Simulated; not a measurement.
# Charge state 0 of Cs_K in KTaO3 (Pm-3m), part 2 of 2

How does the lattice of KTaO3 (Pm-3m) respond to Cs_K at charge 0, and which states lie at the filling edge? The model is a cell of 80 host atoms with 1 K taken out and 1 Cs put in.

Plane-wave PAW DFT, LDA; relaxation and single points of a defect supercell.

So far: The structure; Geometry, LDA.

### 3. Single point

Level of this step: plane-wave PAW DFT, LDA; single point of a neutral defect supercell on the structure relaxed with LDA.

This run also reports how far each state near the gap is spread.

Contents of q0.point/input.yaml:

```yaml
crystal:
  checkpoint: "../q0.relax.run"
  host: checkpoint
basis:
  ecutwfc: 420
  xc_grid: 2
hamiltonian:
  xc: lda
kpoints:
  mp_grid: { grid: [1, 1, 1], shift: [0.25, 0.25, 0.25] }
scf:
  occupations: { method: fixed }
  max_iter: 80
output:
  forces: true
  eigenvalues: true
  charged_corrections:
    epsilon: 5.45
    static_epsilon: 231.95
    defect_position: [0.375, 0.875, 0.375]
  eigenstates: { localisation: true }
  populations: true
  band_densities: [{ bands: [v1, v1] }, { bands: [c1, c1] }]
  write_density: true
  write_potential: true
  volumetric_format: npy
  elf: true
checkpoint:
  write: "../q0.point.run"
  compress: false
  write_wavefunctions: false
  write_every: 100000
```

Launch:

```sh
$ dft run input.yaml --threads 4 --pin off --max-ram 6594MiB --backend cpu --events-out ev --progress --plain --runs-dir out
```

Numbers of over 12 decimals in the logs are rounded to 6 here.

What it wrote:

```text
[...]
Warning: the atoms were moved onto the symmetric positions of the space group found under crystal.symmetry.tolerance 1.0e-5 (fractional; [...]
crystal.checkpoint: the structure is that of <dir>, a `relax` run, at its step 6: its result, under lda at a charge of 0 e; 80 atoms read, 0 with a starting moment; no density is read with it (checkpoint.read); crystal.structure_sha256 for this input is
[...]
Crystal: 80 atoms, lattice volume = 987.560 Å³
Basis set: ecut = 420 eV, 19339 PW (Γ), exchange–correlation on 150×150×150 points (8 copies of the dense FFT grid, shifted against one another)
Bands: 400, of which v1, the nominal top of the filled ones, is band 320 counted from 1 (319 counted from 0)
Symmetry: 6 space group operations
[...]
k-points: 1
[...]
SCF iter   1: F=—  HF=-209623.459205 eV  |F-HF|=—  |Δ(HF+E_count)|=         —  Δρ=1.87e-2  dr2=3.21e0  ethr=1.77e-3  ⟨swp⟩=5.0  Hψ=1387  notcnv=0  defer=74
[...]
SCF iter   9: F=-209622.680265 eV  HF=-209622.680265 eV  |F-HF|=5.97e-9  |Δ(HF+E_count)|=   2.45e-7  Δρ=1.97e-6  dr2=3.23e-8  ethr=1.56e-11  ⟨swp⟩=17.0  Hψ=3704  notcnv=0
SCF 1 converged in 9 iterations: F = -209622.680265 eV  dr2 = 3.23e-8
[...]
SCF converged after 9 iterations
Free energy (F): -209622.680265 eV
[...]
Internal energy: -209622.680265 eV  (E = F + TS)
E sigma→0 (E₀):  -209622.680265 eV
Fermi energy:    8.888182 eV
[...]
--- Forces (eV/Å), atoms counted from 1 ---
  atom   1  K     -0.00012963     0.00088879    -0.00012963
  atom   2  K     -0.00002670    -0.00002855    -0.00002670
  [... 4 atoms left out ...]
  atom   7  O     -0.00063041     0.00125719    -0.00024341
  [... 2 atoms left out ...]
  atom  10  O     -0.00024341     0.00125719    -0.00063041
  [... 11 atoms left out ...]
  atom  22  Cs    -0.00140806    -0.00140806    -0.00140806
  [... 3 atoms left out ...]
  atom  26  O      0.00109407     0.00071872     0.00109407
  [... 1 atom left out ...]
  atom  28  O      0.00109407     0.00109407     0.00071872
  atom  29  O      0.00071872     0.00109407     0.00109407
  [... 5 atoms left out ...]
  atom  35  O     -0.00063041    -0.00024341     0.00125719
  [... 4 atoms left out ...]
  atom  40  O     -0.00024341    -0.00063041     0.00125719
  [... 24 atoms left out ...]
  atom  65  O      0.00125719    -0.00024341    -0.00063041
  [... 1 atom left out ...]
  atom  67  O      0.00125719    -0.00063041    -0.00024341
  [... 13 atoms left out ...]
  max |Σ_I F_I| component: 3.12e-5 eV/Å
--- Band table (eV) ---
[...]
--- Löwdin populations: 80 sites ---
  site symbol       q [e]
     0      K      8.2107
     1      K      8.2050
  [... 4 atoms left out ...]
     6      O      6.7376
  [... 2 atoms left out ...]
     9      O      6.7376
  [... 11 atoms left out ...]
    21     Cs      8.0723
  [... 3 atoms left out ...]
    25      O      6.7373
  [... 1 atom left out ...]
    27      O      6.7373
    28      O      6.7373
  [... 5 atoms left out ...]
    34      O      6.7376
  [... 4 atoms left out ...]
    39      O      6.7376
  [... 24 atoms left out ...]
    64      O      6.7376
  [... 1 atom left out ...]
    66      O      6.7376
  [... 13 atoms left out ...]
  spilling = 0.005247 (of n_electrons = 640.000000)
--- Band densities, each state counted as filled ---
  window                                       electrons  max residual (eV)  cut levels
  bands: [v1, v1]                               2.000000             3.1e-9           0
  bands: [c1, c1]                               2.000000             2.9e-5           1
```

Run time: 36 s. Hardware: 4 threads of Arm Neoverse V2, shared host; peak memory 2.2 GiB.

In the SCF lines HF is the Harris–Foulkes energy and dr2 the Hartree energy of the density residual, in eV; the loop may stop once dr2 is under the threshold and the program's other checks hold. Hψ counts applications of the Hamiltonian.

States next to the filling edge at the first k-point, on the run's own zero (eigenstates.tsv). The participation number counts the atoms that a state is spread over, of 80; bands count from 0.

```tsv
spin	band	energy (eV)	occupation	participation	largest share on	share
both	314	8.828	2.00	39.0	O30	0.04
both	315	8.828	2.00	39.0	O25	0.05
both	316	8.837	2.00	39.1	O5	0.05
both	317	8.837	2.00	39.1	O37	0.04
both	318	8.839	2.00	49.6	O55	0.02
both	319	8.888	2.00	49.0	O6	0.02
both	320	11.514	0.00	38.0	Ta4	0.04
both	321	11.514	0.00	38.0	Ta4	0.04
both	322	11.560	0.00	37.7	Ta24	0.05
both	323	11.656	0.00	35.1	Ta53	0.05
both	324	11.692	0.00	35.0	Ta24	0.04
```

Under LDA at one point at (¼, ¼, ¼), the highest filled state is spread over 49 of 80 atoms, and the lowest empty one, 2.63 eV above it, is spread over 38 of 80 atoms.

Valence electrons by atom (Löwdin), nearest atoms first, with the excess over far atoms of the same element, which can also hold differences between inequivalent host sites (the log counts sites from 0):

```tsv
atom	distance from the centre (Å)	electrons	excess
Cs22	0.02	8.072	-
O28	2.81	6.737	0.014
O26	2.82	6.737	0.014
O29	2.82	6.737	0.014
O65	2.83	6.738	0.014
O10	2.84	6.738	0.014
O67	2.84	6.738	0.014
O7	2.85	6.738	0.014
```

Smooth density of the highest filled band in the ac plane at fractional y = 0.875, through the centre, with atoms of Cs and O and K within 0.45 Å of it.

Ten steps, logarithmic in the rise over the least value, from '0' (0.00 × 1e-2 Å⁻³) to '9' (8.95 × 1e-2 Å⁻³), each cell a mean:
```
0233100000000000123200000000000
0257510000000000136630000000000
0037710000000000015851000000000
0004762000000000002673100000000
0001443100000000000344100000000
1110011000000001111011000000000
2453100012200001355300001100000
2588300024642101478710013552200
0378752013687520258974102577631
0003885200226641001698410135752
0001454310001331000366420000232
0000022210000000000013220000000
0232100000000000123210000000000
0256410000000000036740000000000
0037610000000000014861000000000
0015741000000000002674100000000
0002442000000000000354200000000
1110011000000001110011100000000
2443100001100001244200001210000
2578400013421000357720013552100
0379752013676410148853102577631
0013896201346631001697410135752
0001465310002331000366420001332
0000122210000000000013210000000
```
Columns run along a (11.2 Å), rows up along c (11.2 Å). Atoms in or near the plane, at fractional coordinates: Cs at (0.37, 0.38), O at (0.12, 0.13), O at (0.38, 0.12), O at (0.12, 0.38), K at (0.37, 0.88), O at (0.12, 0.63), O at (0.38, 0.63), O at (0.13, 0.88), K at (0.87, 0.38), O at (0.63, 0.12), O at (0.88, 0.13), O at (0.63, 0.38), K at (0.87, 0.88), O at (0.63, 0.63) and more.

Smooth density of the lowest empty band in the ac plane at fractional y = 0.875, through the centre, with atoms of Cs and O and K within 0.45 Å of it.

Ten steps, logarithmic in the rise over the least value, from '0' (0.00 × 1e-2 Å⁻³) to '9' (1.10 × 1e-2 Å⁻³), each cell a mean:
```
5776544322321124677654332332113
2345533222321001245543322232101
2257752112222111236774112222221
3457764211122333346875211112333
3456666421012223345666531012222
2346788753112222345688864211222
3344689975322333334579986422233
5577568986665345557647987655335
6678755776787556668864677687646
8767874566565568877886456566557
9987653345443369997665334443357
8997654334432247998764323332136
5776554333332124677654322332113
2345533332121111245543322332101
2357752222100122235774212222111
3457753111110134445775311012333
3456665421012234455666532112222
2346788753112333345688864211222
3334689975322344334579986422233
5566568986554345556557987655334
6678755776777456668864677677645
8767874555676567876786455566557
9987664344444368997665334443357
8997654223332247998765323332136
```
Columns run along a (11.2 Å), rows up along c (11.2 Å). Atoms in or near the plane, at fractional coordinates: Cs at (0.37, 0.38), O at (0.12, 0.13), O at (0.38, 0.12), O at (0.12, 0.38), K at (0.37, 0.88), O at (0.12, 0.63), O at (0.38, 0.63), O at (0.13, 0.88), K at (0.87, 0.38), O at (0.63, 0.12), O at (0.88, 0.13), O at (0.63, 0.38), K at (0.87, 0.88), O at (0.63, 0.63) and more.

ELF in the ac plane at fractional y = 0.875, through the centre, with atoms of Cs and O and K within 0.45 Å of it. It is the smooth field of the valence electrons, not physical close to the nuclei.

Values, 13 rows by 16 columns, each cell a mean:
```
0.41 0.66 0.50 0.11 0.47 0.75 0.47 0.10 0.39 0.64 0.48 0.11 0.46 0.75 0.47 0.10
0.32 0.71 0.62 0.53 0.37 0.80 0.76 0.54 0.31 0.71 0.62 0.53 0.37 0.80 0.76 0.53
0.07 0.32 0.60 0.53 0.09 0.37 0.72 0.61 0.07 0.33 0.61 0.55 0.10 0.38 0.73 0.60
0.38 0.61 0.30 0.09 0.32 0.59 0.34 0.09 0.32 0.58 0.30 0.10 0.31 0.56 0.31 0.08
0.41 0.70 0.64 0.39 0.35 0.72 0.64 0.45 0.38 0.72 0.63 0.40 0.36 0.72 0.65 0.42
0.11 0.43 0.71 0.54 0.11 0.41 0.70 0.56 0.11 0.42 0.72 0.66 0.14 0.49 0.73 0.55
0.22 0.31 0.21 0.13 0.54 0.63 0.37 0.15 0.19 0.31 0.26 0.14 0.21 0.37 0.22 0.15
0.52 0.73 0.66 0.26 0.77 0.49 0.58 0.53 0.37 0.75 0.67 0.33 0.52 0.82 0.76 0.27
0.17 0.64 0.71 0.56 0.36 0.67 0.41 0.82 0.28 0.57 0.69 0.69 0.19 0.71 0.80 0.69
0.12 0.25 0.28 0.24 0.12 0.30 0.56 0.61 0.19 0.20 0.27 0.26 0.14 0.23 0.35 0.29
0.47 0.76 0.58 0.17 0.40 0.74 0.55 0.17 0.35 0.75 0.59 0.17 0.39 0.76 0.63 0.20
0.22 0.66 0.64 0.61 0.25 0.69 0.63 0.57 0.21 0.66 0.61 0.64 0.24 0.68 0.64 0.58
0.10 0.18 0.47 0.43 0.08 0.22 0.53 0.43 0.10 0.18 0.49 0.48 0.09 0.18 0.49 0.40
```
Columns run along a (11.2 Å), rows up along c (11.2 Å). Atoms in or near the plane, at fractional coordinates: Cs at (0.37, 0.38), O at (0.12, 0.13), O at (0.38, 0.12), O at (0.12, 0.38), K at (0.37, 0.88), O at (0.12, 0.63), O at (0.38, 0.63), O at (0.13, 0.88), K at (0.87, 0.38), O at (0.63, 0.12), O at (0.88, 0.13), O at (0.63, 0.38), K at (0.87, 0.88), O at (0.63, 0.63) and more.

From the caveats of place-levels on the LDA run of this state at one point at (¼, ¼, ¼), each cut to its opening words:

- charge 0: its displacements don't fall off away from the defect: farther atoms stand 0.018 Å off the host's places

### 4. Summary of results

```json
{"charge": "0", "total moment": "none, the run has no spin polarisation", "energy gained in the first finished relaxation of this state as set up": "4.23 eV, from the randomly displaced start", "largest displacement from the ideal sites": "0.09 Å", "neighbours of Cs22": "O 2.81, O 2.81, O 2.81, O 2.85, O 2.85, O 2.85, O 2.85, O 2.85, O 2.85, O 2.89, O 2.89, O 2.89 Å", "move of Cs22 off its site": "0.01 Å", "highest filled state at the first k-point": "spread over 49 of 80 atoms", "lowest empty state at the first k-point": "2.63 eV above it, spread over 38 of 80 atoms"}
```

What this shows: At charge 0 the cell relaxes by 4.23 eV from its start (a figure that depends in part on that start) in its first finished relaxation; after the last one (LDA) atoms stand up to 0.09 Å from the ideal sites; at the first k-point the highest filled state is spread over 49 of 80 atoms and the lowest empty one lies 2.63 eV above it. place-levels (LDA) holds charge 0 at 0 μB, and puts (+1/0) at 0.00 eV (with band filling) and (0/−1) at 2.17 eV (with band filling) above the valence top, with a gap of 2.08 eV. The energy fell by 4.232 eV from the randomly displaced start; against the sites as typed, Ta24 ends farthest off, by 0.09 Å, once the mean shift is taken out. Limits: one k-point off the zone centre stands for the whole zone; the static dielectric constant is over ten times the electronic one, which points to a soft mode and may be far too large; LDA makes the gap too small and tends to spread out bound carriers; spin–orbit coupling, which can matter with heavy atoms, is left out.

[Logs are printed without paths, hosts, clocks, repeated set-up lines and the standing remarks that a program may print on its own settings, such as how far it seeks lower states.]

[Hosts, paths, dates, database ids (printed as entryN), source tags and the programs' standing remarks are cut or masked in the printed files.]

[A defect's name tells the site on which it was built; relaxed atoms can leave that site.]

[For some hosts the program warned that the k-mesh of the response run may be too coarse for force constants and the static dielectric constant; such warnings are not shown here.]
